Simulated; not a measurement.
# Si3N4 (P6_3/m): Cl_N, q = +2, part 2 of 2

How does the lattice of Si3N4 (P6_3/m) respond to Cl_N at charge +2, and which states lie at the filling edge? The model is a cell of 126 host atoms with 1 N taken out and 1 Cl put in.

Plane-wave PAW DFT, PBEsol; relaxation and single points of a defect supercell at fixed charge in a uniform background.

So far: The starting structure; Relaxing the atoms, PBEsol.

## Step 2: Relaxing the atoms, PBEsol (continued)

Level of this step: plane-wave PAW DFT, PBEsol; relaxation of all atoms of a defect supercell at fixed charge in a uniform background; PAW set soft_1.

Step by step:

| step | energy less that of the first step (eV) | largest force component (eV/Å) |
| --- | --- | --- |
| 1 | 0.0000 | 18.9103 |
| 2 | -10.0979 | 7.5138 |
| 3 | -14.3379 | 2.7895 |
| 4 | -15.0596 | 1.6944 |
| 5 | -15.4678 | 1.3547 |
| 6 | -15.6266 | 1.5834 |
| 7 | -15.6993 | 0.4423 |
| 8 | -15.6690 | 0.8955 |
| 9 | -15.7460 | 0.1183 |
| 10 | -15.7501 | 0.0834 |
| 11 | -15.7521 | 0.0289 |
| 12 | -15.7522 | 0.0041 |

Relaxation step 8 was tried and not accepted.

The atoms that moved most (Å, from the sites as typed, ahead of the random displacement, the mean shift of all atoms taken out):

| atom | dx | dy | dz | length |
| --- | --- | --- | --- | --- |
| Si56 | 0.013 | -0.965 | 0.000 | 0.965 |
| Si101 | -0.004 | 0.191 | 0.212 | 0.285 |
| Si59 | -0.004 | 0.191 | -0.212 | 0.285 |
| Cl83 | 0.238 | -0.139 | 0.000 | 0.275 |
| N76 | 0.058 | 0.239 | 0.000 | 0.246 |
| Si52 | -0.173 | -0.084 | 0.000 | 0.192 |
| N116 | -0.003 | -0.142 | 0.014 | 0.143 |
| N74 | -0.003 | -0.142 | -0.014 | 0.142 |

The largest force component ends at 0.0041 eV/Å, within the tolerance of 0.02 eV/Å. The energy fell by 15.75 eV, counted from the randomly displaced start.

Neighbours of Cl83 at the end:

| atom | distance (Å) |
| --- | --- |
| Si101 | 2.121 |
| Si59 | 2.121 |
| Si56 | 2.557 |
| N74 | 2.747 |
| N116 | 2.747 |
| N81 | 2.886 |
| N123 | 2.886 |
| N62 | 2.925 |
| N125 | 2.930 |
| N41 | 2.930 |

Among the bonds that opened: Si56–Cl83 1.74 to 2.56 Å.

Among the atoms that came to bonding distance: Si56–Si52 2.51 Å (from 3.00); Si56–N76 1.89 Å (from 3.09).

## Step 3: Single point

The relaxed structure is kept and the sampling changed to a 2×2×2 shifted mesh. This run also reports how far each state near the gap is spread.

The sampling is now a 2×2×2 shifted mesh.

Input file qp2.point/input.yaml:

```yaml
crystal:
  checkpoint: "../qp2.relax.run"
  host: checkpoint
total_charge: 2
basis:
  ecutwfc: 420
  xc_grid: 2
hamiltonian:
  xc: pbesol
  pseudopotentials: { kind: paw, paw: { folder: soft_1 }, xc_functional: pbe }
kpoints:
  mp_grid: { grid: [2, 2, 2], shift: [0.5, 0.5, 0.5] }
scf:
  occupations: { method: fermi_dirac, width: 0.01 }
  max_iter: 60
output:
  forces: true
  eigenvalues: true
  charged_corrections:
    epsilon: [4.29, 4.29, 4.37]
    static_epsilon: [8.29, 8.29, 8.25]
    defect_position: [0.576408, 0.453208, 0.583333]
  eigenstates: { localisation: true }
  populations: true
  band_densities: [{ bands: [v1, v1] }, { bands: [c1, c1] }]
  write_density: true
  write_potential: true
  volumetric_format: npy
checkpoint:
  read: "../qp2.relax.run"
  write: "../qp2.point.run"
  compress: false
  write_wavefunctions: false
  write_every: 100000
```

The run is started by

```
$ dft run input.yaml --threads 4 --pin off --max-ram 15073MiB --backend cpu --events-out ev --progress --plain --runs-dir out
```

Numbers of over 12 decimals in the logs are rounded to 6 here.

What it wrote:

```text
[...]
crystal.checkpoint: the structure is that of <dir>, a `relax` run, at its step 12: its result, under pbesol at a charge of 2 e; 126 atoms read, 0 with a starting moment; crystal.structure_sha256 for this input is
[...]
Crystal: 126 atoms, lattice volume = 1318.628 Å³
Basis set: ecut = 420 eV, 25805 PW (Γ), exchange–correlation on 180×180×120 points (8 copies of the dense FFT grid, shifted against one another)
Bands: 414, of which v1, the nominal top of the filled ones, is band 288 counted from 1 (287 counted from 0)
Symmetry: 1 space group operations
[...]
k-points: 4 of 8 (time reversal used)
[...]
iter 1 solved again at ethr=8.27e-8 eV; its pass at ethr=3.10e-3 eV (dr2=4.77e-4 eV) is discarded
[...]
SCF iter   4: F=-61661.981576 eV  HF=-61661.981576 eV  |F-HF|=1.82e-8  |Δ(HF+E_count)|=   3.84e-8  Δρ=1.01e-6  dr2=2.07e-8  ethr=1.74e-11  ⟨swp⟩=12.5  Hψ=11440  notcnv=0
SCF 1 converged in 4 iterations: F = -61661.981576 eV  dr2 = 2.07e-8
[...]
SCF converged after 4 iterations
Free energy (F): -61661.981576 eV
[...]
Internal energy: -61661.981576 eV  (E = F + TS)
E sigma→0 (E₀):  -61661.981576 eV
Fermi energy:    10.048556 eV
[...]
--- Forces (eV/Å), atoms counted from 1 ---
  atom   1  Si     0.00123341     0.00010508     0.00021426
  atom   2  Si     0.00024213    -0.00101931    -0.00030592
  [... 38 atoms left out ...]
  atom  41  N     -0.00000714    -0.00177211     0.00053133
  [... 14 atoms left out ...]
  atom  56  Si    -0.00404172     0.00186734    -0.00034158
  [... 2 atoms left out ...]
  atom  59  Si    -0.00088664    -0.00012096    -0.00106170
  [... 2 atoms left out ...]
  atom  62  N      0.00209654    -0.00017767    -0.00113265
  [... 3 atoms left out ...]
  atom  66  N     -0.00096679    -0.00058691     0.00080652
  [... 14 atoms left out ...]
  atom  81  N      0.00125874     0.00109135    -0.00028919
  [... 1 atom left out ...]
  atom  83  Cl    -0.00152571    -0.00504679    -0.00109685
  [... 17 atoms left out ...]
  atom 101  Si    -0.00130060     0.00041912     0.00048801
  [... 6 atoms left out ...]
  atom 108  N     -0.00044908    -0.00078948     0.00104229
  [... 14 atoms left out ...]
  atom 123  N      0.00216981     0.00069677     0.00065626
  [... 3 atoms left out ...]
  max |Σ_I F_I| component: 1.11e-5 eV/Å
[...]
F Makov-Payne    = n/a  (the rows are of the electrons' constant alone; dft place-levels tells what screens the charge)
[...]
--- Band table (eV) ---
[...]
[... further k-points left out ...]
--- Löwdin populations: 126 sites ---
  site symbol       q [e]
     0     Si      2.6303
     1     Si      2.6365
  [... 38 atoms left out ...]
    40      N      5.8851
  [... 14 atoms left out ...]
    55     Si      2.6958
  [... 2 atoms left out ...]
    58     Si      2.7071
  [... 2 atoms left out ...]
    61      N      5.8881
  [... 3 atoms left out ...]
    65      N      5.8923
  [... 14 atoms left out ...]
    80      N      5.8936
  [... 1 atom left out ...]
    82     Cl      6.9106
  [... 17 atoms left out ...]
   100     Si      2.7071
  [... 6 atoms left out ...]
   107      N      5.8923
  [... 14 atoms left out ...]
   122      N      5.8936
  [... 3 atoms left out ...]
  spilling = 0.014072 (of n_electrons = 576.000000)
--- Band densities, each state counted as filled ---
  window                                       electrons  max residual (eV)  cut levels
  bands: [v1, v1]                               2.000000             2.1e-9           0
  bands: [c1, c1]                               2.000000             6.8e-5           0
```

Run time: 1.9 min. Hardware: 4 threads of Intel Xeon Platinum 8124M at 3.00GHz (Skylake/Cascade Lake), shared host; peak memory 8.9 GiB.

In the SCF lines HF is the Harris–Foulkes energy and dr2 the Hartree energy of the density residual, in eV; the loop may stop once dr2 is under the threshold and the program's other checks hold. Hψ counts applications of the Hamiltonian.

Under PBEsol at a 2×2×2 shifted mesh the largest force component on this structure is 0.01 eV/Å.

From eigenstates.tsv, first k-point; energies on the run's zero. The participation number counts the atoms that a state is spread over, of 126; bands count from 0.

| spin | band | energy (eV) | occupation | participation | largest share on | share |
| --- | --- | --- | --- | --- | --- | --- |
| both | 282 | 7.706 | 2.00 | 25.5 | N19 | 0.09 |
| both | 283 | 7.766 | 2.00 | 57.1 | N31 | 0.03 |
| both | 284 | 7.782 | 2.00 | 32.4 | N23 | 0.07 |
| both | 285 | 7.913 | 2.00 | 40.9 | N22 | 0.06 |
| both | 286 | 7.935 | 2.00 | 43.4 | N105 | 0.07 |
| both | 287 | 8.022 | 2.00 | 25.3 | N63 | 0.09 |
| both | 288 | 12.001 | 0.00 | 23.6 | Si101 | 0.11 |
| both | 289 | 12.321 | 0.00 | 17.0 | Si59 | 0.12 |
| both | 290 | 12.488 | 0.00 | 39.7 | Si56 | 0.08 |
| both | 291 | 12.591 | 0.00 | 25.8 | Cl83 | 0.13 |
| both | 292 | 12.672 | 0.00 | 74.1 | Si46 | 0.04 |

Under PBEsol at the first k-point of a 2×2×2 shifted mesh, the highest filled state is spread over 25 of 126 atoms, and the lowest empty one, 3.98 eV above it, is spread over 24 of 126 atoms.

Löwdin populations of the atoms near the centre, and their excess over far atoms of the same element, which can also hold differences between inequivalent host sites (the log counts sites from 0):

| atom | distance from the centre (Å) | electrons | excess |
| --- | --- | --- | --- |
| Cl83 | 0.27 | 6.911 | - |
| Si59 | 2.02 | 2.707 | 0.074 |
| Si101 | 2.03 | 2.707 | 0.074 |
| Si56 | 2.70 | 2.696 | 0.063 |
| N81 | 2.89 | 5.894 | -0.004 |
| N123 | 2.89 | 5.894 | -0.004 |
| N66 | 2.89 | 5.892 | -0.005 |
| N108 | 2.90 | 5.892 | -0.005 |

Smooth density of the highest filled band in the ab plane at fractional z = 0.583, through the centre, with atoms of Si and N and Cl within 0.45 Å of it.

Ten steps, logarithmic in the rise over the least value, from '0' (0.00 × 1e-2 Å⁻³) to '9' (4.33 × 1e-2 Å⁻³), each cell a mean:
```
0000000000000000000001368731110000000
0000000000000000001111233212100000000
0000000000000000000111000011100001110
0000000012110000000000000000000134420
0000001244421000000113310000000245200
0000001235420000014545310000001353100
2310000122100000124422100000001221001
7520000000000000111000000000000000025
5200001100000000000000000000000001134
0011000000000000000000000000000111011
0010000001110000000000000000000000000
0000000134311000000000000000000000221
0000001354100001000000000000001224531
0000014541000000000000110000024656520
1110013320001110000000100000135632100
2210000000135310000000000000012100012
2100000000244100000000000000000000112
0000011000110000000000000001000000001
0000000000000000000011210011000001110
0000000000000000000145420111110035520
1000000112200000000255310012100367643
0000001232100000013552001111001346752
0000001110000000023321014552100134320
0000000000000000000000159962100111000
```
Columns run along a (13.2 Å), rows up along b (13.2 Å). Atoms in or near the plane, at fractional coordinates: Si at (0.02, 0.81), Si at (0.35, 0.47), Si at (0.69, 0.14), Si at (0.18, 0.21), Si at (0.53, 0.88), Si at (0.86, 0.55), Si at (0.12, 0.65), Si at (0.38, 0.24), Si at (0.79, 0.98), N at (0.00, 0.67), N at (0.32, 0.33), N at (0.67, 0.00), N at (0.21, 0.46), N at (0.55, 0.12) and more.

Smooth density of the lowest empty band in the ab plane at fractional z = 0.583, through the centre, with atoms of Si and N and Cl within 0.45 Å of it.

Ten steps, logarithmic in the rise over the least value, from '0' (0.000 Å⁻³) to '9' (0.059 Å⁻³), each cell a mean:
```
0111000121111111100000111111001110000
0110001111111211111000000111000000000
0100000000011111000111100011110000100
1011000001000000123331000122321023100
0011000023200001244423310234431133221
0000000010000001233367413444320023221
0001100000000001101464345543100011000
2011100100000000000134554311221000013
1000000000000000012455431345431121023
0000000000000000023443124666423442000
0000000000000000123332035664367642000
0000000000000100233456643323688621000
0000110022000002234799886445776354101
1000000231011012224687997545533774322
0000000101221120135663654322125524431
0000000012224524678751111100011133320
0000001221157537887530000000000222100
0000001210243346653100000000000111000
0000001000002467653100000000000000000
0012443113315899864133112100000000000
0134554136526888763563443100000001110
1234444435236777632424442000000013210
1223333311023444201002210110000000000
1122210011000100000000012110000000000
```
Columns run along a (13.2 Å), rows up along b (13.2 Å). Atoms in or near the plane, at fractional coordinates: Si at (0.02, 0.81), Si at (0.35, 0.47), Si at (0.69, 0.14), Si at (0.18, 0.21), Si at (0.53, 0.88), Si at (0.86, 0.55), Si at (0.12, 0.65), Si at (0.38, 0.24), Si at (0.79, 0.98), N at (0.00, 0.67), N at (0.32, 0.33), N at (0.67, 0.00), N at (0.21, 0.46), N at (0.55, 0.12) and more.

Electrostatic potential energy in the ab plane at fractional z = 0.583, through the centre, with atoms of Si and N and Cl within 0.45 Å of it. With pseudopotentials it is smooth inside the atoms' cores, unlike the true potential.

Ten even steps from '0' (-37 eV) to '9' (14 eV), each cell a mean:
```
9999999999999999999877621362452589999
9999999999999999986322577863236899999
8667899999999999852542689987889999999
3224799997678999732336899999999975686
5525899730169999865544799999988400252
2368998401599999996101799999987213652
4468755668999999995226999999999889876
0154332589999999998889999999999999861
2542633799999999999999999999999877741
8742358999999999999999999999997422467
9887889999998767899999999999873362489
9999999866874223789998668899852235799
9999986101534624899851026899876543599
9999983025622358998400038999997200599
9999998788765579997312589999997225899
9999999998610168888778999999999888999
9999998777301454478999999999999999999
9999874225664342279999999999999999999
9998625525762342689999999866789999999
9997413357764347899875785222589998668
9998656521378888887300442643799951038
9999887200589999985114732347899710379
9999997447999999998789875458865567999
9999999889999999999999840026332279999
```
Columns run along a (13.2 Å; values clipped at the 3rd and 97th percentile), rows up along b (13.2 Å). Atoms in or near the plane, at fractional coordinates: Si at (0.02, 0.81), Si at (0.35, 0.47), Si at (0.69, 0.14), Si at (0.18, 0.21), Si at (0.53, 0.88), Si at (0.86, 0.55), Si at (0.12, 0.65), Si at (0.38, 0.24), Si at (0.79, 0.98), N at (0.00, 0.67), N at (0.32, 0.33), N at (0.67, 0.00), N at (0.21, 0.46), N at (0.55, 0.12) and more.

From the caveats of place-levels on the PBEsol run of this state at a 2×2×2 shifted mesh, each cut to its opening words:

- charge +2: it parts from the run at its places by a charge that spreads by about 2.8 Å along one vector (1.5 Å or more is wide), by its potential at epsilon [4.29, 4.29, [...]
- charge +2: the far atoms show a dipole or second moment of the defect's charge, for which the correction takes or leaves out 0.095 eV: further moments aren't read, and [...]

## Step 4: Outcome

* charge: +2
* total moment: none, the run has no spin polarisation
* energy gained in the first finished relaxation of this state as set up: 15.75 eV, from the randomly displaced start
* largest displacement from the ideal sites: 0.97 Å
* neighbours of Cl83: Si 2.12, Si 2.12, Si 2.56, N 2.75, N 2.75, N 2.89, N 2.89, N 2.92, N 2.93, N 2.93 Å
* move of Cl83 off its site: 0.28 Å
* highest filled state at the first k-point: spread over 25 of 126 atoms
* lowest empty state at the first k-point: 3.98 eV above it, spread over 24 of 126 atoms

**Reading.** At charge +2 the cell relaxes by 15.75 eV from its start (a figure that depends in part on that start) in its first finished relaxation; after the last one (PBEsol) atoms stand up to 0.97 Å from the ideal sites; at the first k-point the highest filled state is spread over 25 of 126 atoms and the lowest empty one lies 3.98 eV above it. place-levels (PBEsol) holds charge +2 at 0 μB, and puts (+2/+1) at 2.71 eV (no change of the lowest state) above the valence top, with a gap of 4.19 eV. The energy fell by 15.752 eV from the randomly displaced start; against the sites as typed, Si56 ends farthest off, by 0.97 Å, once the mean shift is taken out. Against a neutral run at the same places, place-levels reads the difference in charge as wide (2.84 Å where it is widest against the cell, wide from 1.51 Å); the carrier so read can be that of either run. Limits: the images are only 8.7 Å apart; PBEsol makes the gap too small and tends to spread out bound carriers.

[Logs are printed without paths, hosts, clocks, repeated set-up lines and the standing remarks that a program may print on its own settings, such as how far it seeks lower states.]

[Hosts, paths, dates, database ids (printed as entryN), source tags and the programs' standing remarks are cut or masked in the printed files.]

[A defect's name tells the site on which it was built; relaxed atoms can leave that site.]

[For some hosts the program warned that the k-mesh of the response run may be too coarse for force constants and the static dielectric constant; such warnings are not shown here.]
